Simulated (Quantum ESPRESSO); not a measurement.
# Cu3N: valence-band photoemission, part 7 of 20

What would valence photoemission of Cu3N look like, and what sets its shape?

Quantum ESPRESSO 7.5; DFT, PBEsol, plane waves, ultrasoft GBRV pseudopotentials, scalar-relativistic (the session's first sound run).

So far. Step 2 (The base run: self-consistent run): The run ends at a pressure of -4.01 GPa. Step 6 (With a Hubbard U: self-consistent run): The run ends at a pressure of 1.62 GPa.

The database entry behind the starting cell differs from later determinations by our own check (0.1 to 0.3 % short, probably kX units), so it need not match the best structure at ambient conditions.

**8. Projected DOS and spectra**

Level of this step: DFT, PBEsol+U, plane waves, ultrasoft GBRV pseudopotentials, scalar-relativistic (Quantum ESPRESSO).

projwfc.x splits the states by atom and shell, which the spectra need, since each shell has its own cross section.

Contents of projwfc.in:

```
&projwfc
  prefix = 'pes'
  outdir = './tmp'
  filpdos = 'pes'
  ngauss = 0
  degauss = 0.00735
  DeltaE = 0.05
  Emin = -19.72
  Emax = 22.28
/
```

On the command line:

```console
$ OMP_NUM_THREADS=1 mpirun -n 4 projwfc.x -nk 4 -in projwfc.in > projwfc.out
```

The program printed:

```text
[banner, memory and clock lines left out]
Program PROJWFC v.7.5 starts

          URL

     ./tmp/pes.save/

     IMPORTANT: XC functional enforced from input :
     Exchange-correlation= PBESOL
                           (   1   4  10   8   0   0   0)
     Any further DFT definition will be discarded
     Please, verify this is what you really want

     G-vector sticks info

     Check: negative core charge=   -0.000001

     Gaussian broadening (read from input): ngauss,degauss=   0    0.007350

     Calling projwave ....

  Problem Sizes
  natomwfc =           43
  nbnd     =           44
  nkstot   =          252
  npwx     =         1622
  nkb      =           62

     Atomic states used for projection
     (read from pseudopotential files):

     state #   1: atom   1 (Cu ), wfc  1 (l=0 m= 1)
     state #   2: atom   1 (Cu ), wfc  2 (l=1 m= 1)
     state #   3: atom   1 (Cu ), wfc  2 (l=1 m= 2)
     state #   4: atom   1 (Cu ), wfc  2 (l=1 m= 3)
     state #   5: atom   1 (Cu ), wfc  3 (l=2 m= 1)
     state #   6: atom   1 (Cu ), wfc  3 (l=2 m= 2)
     state #   7: atom   1 (Cu ), wfc  3 (l=2 m= 3)
     state #   8: atom   1 (Cu ), wfc  3 (l=2 m= 4)
     state #   9: atom   1 (Cu ), wfc  3 (l=2 m= 5)
     state #  10: atom   1 (Cu ), wfc  4 (l=0 m= 1)
     state #  11: atom   1 (Cu ), wfc  5 (l=1 m= 1)
     state #  12: atom   1 (Cu ), wfc  5 (l=1 m= 2)
     state #  13: atom   1 (Cu ), wfc  5 (l=1 m= 3)
     state #  14: atom   2 (Cu1), wfc  1 (l=0 m= 1)
     state #  15: atom   2 (Cu1), wfc  2 (l=1 m= 1)
     state #  16: atom   2 (Cu1), wfc  2 (l=1 m= 2)
     state #  17: atom   2 (Cu1), wfc  2 (l=1 m= 3)
     state #  18: atom   2 (Cu1), wfc  3 (l=2 m= 1)
     state #  19: atom   2 (Cu1), wfc  3 (l=2 m= 2)
     state #  20: atom   2 (Cu1), wfc  3 (l=2 m= 3)
     state #  21: atom   2 (Cu1), wfc  3 (l=2 m= 4)
     state #  22: atom   2 (Cu1), wfc  3 (l=2 m= 5)
     state #  23: atom   2 (Cu1), wfc  4 (l=0 m= 1)
     state #  24: atom   2 (Cu1), wfc  5 (l=1 m= 1)
     state #  25: atom   2 (Cu1), wfc  5 (l=1 m= 2)
     state #  26: atom   2 (Cu1), wfc  5 (l=1 m= 3)
     state #  27: atom   3 (Cu ), wfc  1 (l=0 m= 1)
     state #  28: atom   3 (Cu ), wfc  2 (l=1 m= 1)
     state #  29: atom   3 (Cu ), wfc  2 (l=1 m= 2)
     state #  30: atom   3 (Cu ), wfc  2 (l=1 m= 3)
     state #  31: atom   3 (Cu ), wfc  3 (l=2 m= 1)
     state #  32: atom   3 (Cu ), wfc  3 (l=2 m= 2)
     state #  33: atom   3 (Cu ), wfc  3 (l=2 m= 3)
     state #  34: atom   3 (Cu ), wfc  3 (l=2 m= 4)
     state #  35: atom   3 (Cu ), wfc  3 (l=2 m= 5)
     state #  36: atom   3 (Cu ), wfc  4 (l=0 m= 1)
     state #  37: atom   3 (Cu ), wfc  5 (l=1 m= 1)
     state #  38: atom   3 (Cu ), wfc  5 (l=1 m= 2)
     state #  39: atom   3 (Cu ), wfc  5 (l=1 m= 3)
     state #  40: atom   4 (N  ), wfc  1 (l=0 m= 1)
     state #  41: atom   4 (N  ), wfc  2 (l=1 m= 1)
     state #  42: atom   4 (N  ), wfc  2 (l=1 m= 2)
     state #  43: atom   4 (N  ), wfc  2 (l=1 m= 3)

 k =   0.0000000000  0.0000000000  0.0000000000
==== e(   1) =  -100.29382 eV ====
     psi = 0.358*[#  14]+0.317*[#   1]+0.317*[#  27]+0.002*[#  10]+0.002*[#  36]
          +0.002*[#  23]+0.002*[#  40]
    |psi|^2 = 1.000
==== e(   2) =  -100.28676 eV ====
     psi = 0.638*[#  14]+0.180*[#   1]+0.180*[#  27]+0.001*[#  23]
    |psi|^2 = 1.000
==== e(   3) =  -100.28647 eV ====
     psi = 0.499*[#   1]+0.499*[#  27]
    |psi|^2 = 1.000
==== e(   4) =   -58.03548 eV ====
     psi = 0.983*[#  17]+0.006*[#   4]+0.006*[#  30]+0.004*[#  43]
    |psi|^2 = 1.000
==== e(   5) =   -58.03507 eV ====
     psi = 0.491*[#   2]+0.491*[#  29]+0.003*[#   3]+0.003*[#  15]+0.003*[#  16]
          +0.003*[#  28]+0.002*[#  41]+0.002*[#  42]
    |psi|^2 = 1.000
==== e(   6) =   -58.03507 eV ====
     psi = 0.491*[#   2]+0.491*[#  29]+0.003*[#   3]+0.003*[#  15]+0.003*[#  16]
          +0.003*[#  28]+0.002*[#  41]+0.002*[#  42]
    |psi|^2 = 1.000
==== e(   7) =   -57.82536 eV ====
     psi = 0.279*[#  15]+0.279*[#  16]+0.214*[#   3]+0.214*[#  28]+0.006*[#   2]
          +0.006*[#  29]
    |psi|^2 = 1.000
==== e(   8) =   -57.82536 eV ====
     psi = 0.279*[#  15]+0.279*[#  16]+0.214*[#   3]+0.214*[#  28]+0.006*[#   2]
          +0.006*[#  29]
    |psi|^2 = 1.000
==== e(   9) =   -57.82513 eV ====
     psi = 0.493*[#   4]+0.493*[#  30]+0.011*[#  17]+0.002*[#  26]
    |psi|^2 = 1.000
==== e(  10) =   -57.82215 eV ====
     psi = 0.282*[#   3]+0.282*[#  28]+0.218*[#  15]+0.218*[#  16]
    |psi|^2 = 1.000
==== e(  11) =   -57.82215 eV ====
     psi = 0.282*[#   3]+0.282*[#  28]+0.218*[#  15]+0.218*[#  16]
    |psi|^2 = 1.000
==== e(  12) =   -57.82194 eV ====
     psi = 0.500*[#   4]+0.500*[#  30]
    |psi|^2 = 1.000
==== e(  13) =    -6.30197 eV ====
     psi = 0.660*[#  40]+0.074*[#  10]+0.074*[#  23]+0.074*[#  36]+0.037*[#   5]
          +0.027*[#  21]+0.027*[#  34]+0.009*[#  18]+0.009*[#  31]+0.002*[#   1]
          +0.002*[#  14]+0.002*[#  27]
    |psi|^2 = 0.999
==== e(  14) =     4.83062 eV ====
     psi = 0.176*[#  10]+0.176*[#  23]+0.176*[#  36]+0.141*[#   5]+0.106*[#  21]
          +0.106*[#  34]+0.035*[#  18]+0.035*[#  31]+0.024*[#  40]
    |psi|^2 = 0.978
==== e(  15) =     4.94234 eV ====
     psi = 0.221*[#   7]+0.221*[#  20]+0.221*[#  22]+0.221*[#  35]+0.040*[#   9]
          +0.040*[#  33]
    |psi|^2 = 0.966
==== e(  16) =     4.94234 eV ====
     psi = 0.221*[#   7]+0.221*[#  20]+0.221*[#  22]+0.221*[#  35]+0.040*[#   9]
          +0.040*[#  33]
    |psi|^2 = 0.966
[...]
psi = 0.442*[#   6]+0.442*[#  32]+0.081*[#  19]
[...]
psi = 0.451*[#  18]+0.150*[#   8]+0.150*[#  21]+0.082*[#  31]+0.078*[#  34]
          +0.028*[#  10]+0.028*[#  36]+0.010*[#   5]
[...]
psi = 0.451*[#   8]+0.372*[#  31]+0.082*[#  34]+0.037*[#  23]+0.010*[#  21]
          +0.009*[#  10]+0.009*[#  36]+0.003*[#   5]+0.003*[#  18]
[...]
psi = 0.705*[#  43]+0.192*[#  26]+0.049*[#  13]+0.049*[#  39]+0.004*[#  17]

[...]
psi = 0.352*[#  41]+0.352*[#  42]+0.096*[#  11]+0.096*[#  38]+0.024*[#  12]
          +0.024*[#  24]+0.024*[#  25]+0.024*[#  37]+0.002*[#   2]+0.002*[#  29]

[...]
psi = 0.352*[#  41]+0.352*[#  42]+0.096*[#  11]+0.096*[#  38]+0.024*[#  12]
          +0.024*[#  24]+0.024*[#  25]+0.024*[#  37]+0.002*[#   2]+0.002*[#  29]

[...]
psi = 0.906*[#  19]+0.042*[#   6]+0.042*[#  32]
[...]
psi = 0.453*[#   9]+0.453*[#  33]+0.021*[#   7]+0.021*[#  20]+0.021*[#  22]
          +0.021*[#  35]
[...]
psi = 0.453*[#   9]+0.453*[#  33]+0.021*[#   7]+0.021*[#  20]+0.021*[#  22]
          +0.021*[#  35]
[...]
psi = 0.496*[#   2]+0.496*[#  29]
[...]
psi = 0.499*[#   4]+0.499*[#  30]+0.001*[#  17]
[...]
+0.052*[#  38]+0.012*[#  19]+0.011*[#  24]+0.011*[#  25]
[...]
+0.026*[#   5]+0.001*[#  23]
[...]
+0.005*[#  34]+0.002*[#  21]
[...]
k =   0.0000000000  0.0000000000  0.4000000000
[...]
+0.003*[#  25]+0.003*[#  37]+0.003*[#  41]+0.003*[#  42]
[...]
psi = 0.450*[#  14]+0.274*[#   1]+0.274*[#  27]
[...]
psi = 0.498*[#   2]+0.498*[#  29]
[...]
psi = 0.498*[#   4]+0.498*[#  30]+0.002*[#  17]
[...]
psi = 0.498*[#   4]+0.498*[#  30]+0.004*[#  17]
[...]
+0.006*[#  31]+0.003*[#  14]+0.002*[#   1]+0.002*[#  27]
[...]
+0.002*[#  40]+0.002*[#  21]
[...]
+0.060*[#  38]+0.012*[#  24]+0.012*[#  25]+0.003*[#  19]
[...]
+0.012*[#  41]+0.012*[#  42]+0.003*[#  11]+0.003*[#  38]
[...]
psi = 0.714*[#  19]+0.137*[#   6]+0.137*[#  32]
[...]
+0.004*[#  34]+0.002*[#  21]
[...]
+0.001*[#  34]+0.001*[#   5]
[...]
k =   0.0000000000  0.0000000000 -0.5000000000
[...]
psi = 0.455*[#  14]+0.271*[#   1]+0.271*[#  27]
[...]
psi = 0.499*[#   2]+0.499*[#  29]
[...]
psi = 0.500*[#   3]+0.500*[#  28]
[...]
psi = 0.500*[#   4]+0.500*[#  30]
[...]
psi = 0.497*[#   4]+0.497*[#  30]+0.006*[#  17]
[...]
+0.013*[#  39]+0.002*[#  17]
[...]
psi = 0.494*[#   9]+0.494*[#  33]
[...]
psi = 0.707*[#  19]+0.142*[#   6]+0.142*[#  32]
[...]
k =   0.0000000000  0.1000000000  0.1000000000
[...]
psi = 0.489*[#   1]+0.489*[#  27]+0.020*[#  14]
[...]
k =   0.0000000000  0.1000000000  0.2000000000
[...]
psi = 0.367*[#  14]+0.313*[#   1]+0.313*[#  27]
[...]
psi = 0.372*[#   1]+0.372*[#  27]+0.254*[#  14]
[...]
k =   0.0000000000  0.1000000000  0.3000000000
[...]
psi = 0.402*[#  14]+0.298*[#   1]+0.298*[#  27]
[...]
k =   0.0000000000  0.1000000000  0.4000000000
[...]
psi = 0.443*[#  14]+0.277*[#   1]+0.277*[#  27]
[...]
+0.004*[#  15]+0.004*[#  16]
[...]
[... cut ...]
1]+0.020*[#  13]
[...]
+0.001*[#  24]+0.001*[#  25]
[...]
+0.002*[#  27]+0.001*[#   9]+0.001*[#  33]
[...]
+0.004*[#  41]+0.004*[#  42]+0.002*[#  21]
[...]
+0.002*[#  35]+0.002*[#  21]
[...]
k =  -0.5000000000  0.2000000000 -0.5000000000
[...]
psi = 0.499*[#   2]+0.499*[#  29]
[...]
psi = 0.258*[#  15]+0.258*[#  16]+0.241*[#   4]+0.241*[#  30]
[...]
psi = 0.259*[#   4]+0.259*[#  30]+0.241*[#  15]+0.241*[#  16]
[...]
psi = 0.259*[#   4]+0.259*[#  30]+0.241*[#  15]+0.241*[#  16]
[...]
psi = 0.499*[#   3]+0.499*[#  28]
[...]
psi = 0.497*[#   9]+0.497*[#  33]
[...]
psi = 0.358*[#  18]+0.258*[#   7]+0.258*[#  35]+0.119*[#  21]
[...]
+0.011*[#  22]+0.001*[#   1]+0.001*[#  27]
[...]
+0.011*[#  22]+0.001*[#   1]+0.001*[#  27]
[...]
+0.001*[#   9]+0.001*[#  33]
[...]
+0.033*[#  11]+0.033*[#  38]+0.011*[#  18]
[...]
+0.042*[#  43]+0.008*[#  14]+0.002*[#   7]+0.002*[#  35]
[...]
+0.003*[#  20]+0.003*[#  22]+0.002*[#   1]+0.002*[#  27]
[...]
+0.003*[#  20]+0.003*[#  22]+0.002*[#   1]+0.002*[#  27]
[...]
psi = 0.004*[#   9]+0.004*[#  33]
[...]
psi = 0.461*[#  11]+0.461*[#  38]+0.005*[#  18]+0.002*[#  21]
[...]
+0.004*[#   7]+0.004*[#  35]+0.003*[#  21]+0.002*[#  40]
[...]
k =   0.3000000000  0.4000000000  0.3000000000
[...]
+0.002*[#  13]+0.002*[#  39]+0.001*[#  41]+0.001*[#  42]
[...]
psi = 0.495*[#   1]+0.495*[#  27]+0.002*[#  41]+0.002*[#  42]
[...]
+0.001*[#  38]+0.001*[#  40]
[...]
psi = 0.498*[#   2]+0.498*[#  29]
[...]
psi = 0.637*[#  17]+0.180*[#   2]+0.180*[#  29]
[...]
psi = 0.263*[#  15]+0.263*[#  16]+0.236*[#   4]+0.236*[#  30]
[...]
+0.002*[#  16]
[...]
+0.004*[#  16]
[...]
psi = 0.253*[#  15]+0.253*[#  16]+0.246*[#   4]+0.246*[#  30]
[...]
+0.009*[#  28]
[...]
+0.002*[#  27]+0.001*[#   2]+0.001*[#  29]+0.001*[#  18]
[...]
+0.001*[#   5]+0.001*[#  34]+0.001*[#  40]
[...]
+0.002*[#  24]+0.002*[#  25]+0.001*[#   1]+0.001*[#  27]
[...]
+0.001*[#  35]
[...]
+0.002*[#  37]
[...]
+0.002*[#  41]+0.002*[#  42]
[...]
+0.002*[#  25]+0.001*[#  41]+0.001*[#  42]
[...]
+0.019*[#  21]+0.009*[#   5]
[...]
+0.002*[#  37]
    |psi|^2 = 0.990
==== e(  22) =     6.36775 eV ====
     psi = 0.211*[#   8]+0.207*[#  34]+0.134*[#   6]+0.134*[#  32]+0.072*[#  31]
[...]
|psi|^2 = 0.992
==== e(  23) =     6.42979 eV ====
     psi = 0.235*[#   9]+0.235*[#  33]+0.193*[#  18]+0.064*[#  21]+0.043*[#  31]
[...]
+0.002*[#   6]+0.002*[#  32]+0.001*[#  41]+0.001*[#  42]
    |psi|^2 = 0.993
==== e(  24) =     6.47530 eV ====
     psi = 0.158*[#  20]+0.158*[#  22]+0.146*[#   5]+0.130*[#  31]+0.060*[#  21]
[...]
+0.001*[#  43]
    |psi|^2 = 0.994
==== e(  25) =     6.53704 eV ====
     psi = 0.231*[#   5]+0.141*[#   6]+0.141*[#  32]+0.141*[#  34]+0.096*[#  31]
[...]
+0.002*[#  11]+0.002*[#  38]+0.001*[#  18]
    |psi|^2 = 0.994
==== e(  26) =     6.66752 eV ====
     psi = 0.597*[#  19]+0.130*[#   9]+0.130*[#  33]+0.027*[#   6]+0.027*[#  32]
          +0.023*[#   8]+0.021*[#  31]+0.011*[#  20]+0.011*[#  22]+0.002*[#  34]
          +0.002*[#  12]+0.002*[#  37]+0.001*[#  13]+0.001*[#  39]+0.001*[#  10]
          +0.001*[#  21]+0.001*[#  36]
    |psi|^2 = 0.993
==== e(  27) =     6.73848 eV ====
     psi = 0.206*[#   9]+0.206*[#  33]+0.148*[#  18]+0.125*[#   7]+0.125*[#  35]
          +0.049*[#  21]+0.024*[#   6]+0.024*[#  32]+0.021*[#   8]+0.016*[#  34]
          +0.011*[#  20]+0.011*[#  22]+0.009*[#  31]+0.004*[#   5]+0.003*[#  13]
          +0.003*[#  39]+0.003*[#  24]+0.003*[#  25]+0.001*[#  10]+0.001*[#  36]

    |psi|^2 = 0.994
==== e(  28) =     7.08706 eV ====
     psi = 0.203*[#   8]+0.155*[#  31]+0.114*[#   6]+0.114*[#  32]+0.093*[#  20]
          +0.093*[#  22]+0.067*[#  18]+0.048*[#  34]+0.042*[#   7]+0.042*[#  35]
          +0.022*[#  21]
    |psi|^2 = 0.996
==== e(  29) =     7.81170 eV ====
     psi = 0.079*[#  23]+0.077*[#  13]+0.077*[#  39]+0.072*[#   7]+0.072*[#  35]
          +0.062*[#  21]+0.055*[#  20]+0.055*[#  22]+0.043*[#  24]+0.043*[#  25]
          +0.041*[#  43]+0.033*[#  10]+0.033*[#  36]+0.029*[#  12]+0.029*[#  37]
          +0.024*[#  41]+0.024*[#  42]+0.02
```

The job ended after 3.4 s (4 MPI ranks of Intel Xeon Platinum 8488C (Sapphire Rapids), shared host).

Numbers from this step:

```yaml
gap_from_the_dos_mesh: 0.635 eV
share_of_occupied_states_in_no_projected_shell: 0.0089 of the occupied states in the window
```

The DOS has structure finer than the step of the table below, so its rows give means over 2 eV, whole bins alone (the curve runs from -18.0 to 12.3 eV). Peaks (eV: height): total -4.2: 18.6, -3.4: 19.8, -1.5: 4.33, 7.9: 3.49; Cu 3d -4.2: 16.6, -3.4: 19.1; N 2p -7.3: 1.56, -6.2: 1.09, -1.7: 0.932, 5.0: 0.563; Cu 4p 5.1: 1.27, 7.9: 1.31, 8.5: 1.31, 8.9: 1.21; Cu 4s 5.7: 0.537, 6.3: 0.528, 7.9: 1.37, 8.5: 1.28.

DOS against E, zero at the valence-band maximum; means over each step; values in states/eV/cell:

| E (eV) | total | Cu 3d | N 2p | Cu 4p | Cu 4s | N 2s |
| --- | --- | --- | --- | --- | --- | --- |
| -16 | 0.948 | 0.0626 | 0.00292 | 0.230 | 0.0812 | 0.570 |
| -14 | 0.0525 | 9.8e-4 | 1.1e-4 | 0.0196 | 9.4e-4 | 0.0309 |
| -12 | 0 | 0 | 0 | 0 | 0 | 0 |
| -10 | 0 | 0 | 0 | 0 | 0 | 0 |
| -8 | 0.961 | 0.367 | 0.427 | 0.0581 | 0.105 | 0.00137 |
| -6 | 2.04 | 0.926 | 0.766 | 0.231 | 0.100 | 0.00659 |
| -4 | 11.0 | 10.1 | 0.161 | 0.388 | 0.212 | 0.00566 |
| -2 | 3.43 | 2.50 | 0.406 | 0.323 | 0.172 | 0.00700 |
| 0 | 0.581 | 0.298 | 0.159 | 0.0657 | 0.0560 | 1.6e-4 |
| 2 | 0.952 | 0.198 | 0.117 | 0.441 | 0.0929 | 0.0878 |
| 4 | 1.42 | 0.190 | 0.254 | 0.658 | 0.209 | 0.0797 |
| 6 | 1.23 | 0.0796 | 0.157 | 0.575 | 0.323 | 0.0542 |
| 8 | 2.01 | 0.0754 | 0.197 | 0.857 | 0.687 | 0.0147 |
| 10 | 1.26 | 0.0291 | 0.0416 | 0.768 | 0.157 | 0.00966 |

This run's widths, added to any smearing of the DOS itself: Gaussian 0.3 eV, Lorentzian 0.2 eV plus 0.03 an eV of depth. Table of intensity by binding energy, zero at the valence-band maximum; values in % of the maximum within 13 eV:

| binding energy (eV) | 21.2 eV | 100 eV | 1486.7 eV | 8047.8 eV |
| --- | --- | --- | --- | --- |
| -1 | 1.48 | 0.655 | 0.647 | 1.07 |
| 0 | 8.55 | 2.43 | 2.39 | 6.55 |
| 1 | 48.2 | 11.8 | 11.3 | 26.9 |
| 2 | 35.8 | 13.3 | 13.0 | 23.2 |
| 3 | 77.4 | 75.0 | 75.0 | 75.6 |
| 4 | 93.0 | 83.9 | 84.2 | 94.4 |
| 5 | 28.3 | 15.6 | 15.5 | 22.6 |
| 6 | 69.2 | 12.2 | 10.6 | 19.0 |
| 7 | 80.4 | 10.7 | 9.10 | 29.6 |
| 8 | 16.3 | 2.54 | 2.25 | 6.83 |
| 9 | 3.15 | 0.716 | 0.677 | 1.59 |
| 10 | 1.49 | 0.423 | 0.419 | 0.987 |
| 11 | 0.898 | 0.305 | 0.321 | 0.871 |
| 12 | - | 0.254 | 0.295 | 1.02 |
| 13 | - | 0.262 | 0.355 | 1.62 |
| 14 | - | 0.436 | 0.718 | 4.15 |
| 15 | - | 2.33 | 4.38 | 28.1 |
| 16 | - | 2.88 | 5.37 | 36.5 |
| 17 | - | 0.449 | 0.786 | 5.04 |

Spectra as before, but with a recipe of its own (widths, and in some runs the light), which changes peak heights and what is resolved: Gaussian 0.3 eV, Lorentzian 0.2 eV plus 0.03 times the binding energy, linear light, analyser at 0°, Fermi edge at 20 K; some photon energies differ too.

The two runs compared:

| quantity | this run | base run | difference |
| --- | --- | --- | --- |
| gap from the DOS mesh (eV) | 0.635 | 0.108 | 0.527 |

One result that differs is the gap from the DOS mesh, 0.635 eV against 0.108 eV.

(Part 7 of 20 ends here.)

[Logs are printed without paths, hosts, clocks, repeated set-up lines and the standing remarks that a program may print on its own settings, such as how far it seeks lower states.]

[Hosts, paths, dates, database ids (printed as entryN), source tags and the programs' standing remarks are cut or masked in the printed files.]

[Maps of the electrostatic potential energy from the unnamed code leave out the sawtooth potential of an applied field or a dipole correction, so their vacuum need not be flat; work functions include it.]

[Peak lists hold at most the 14 tallest peaks of each spectrum; further lines can be left out.]
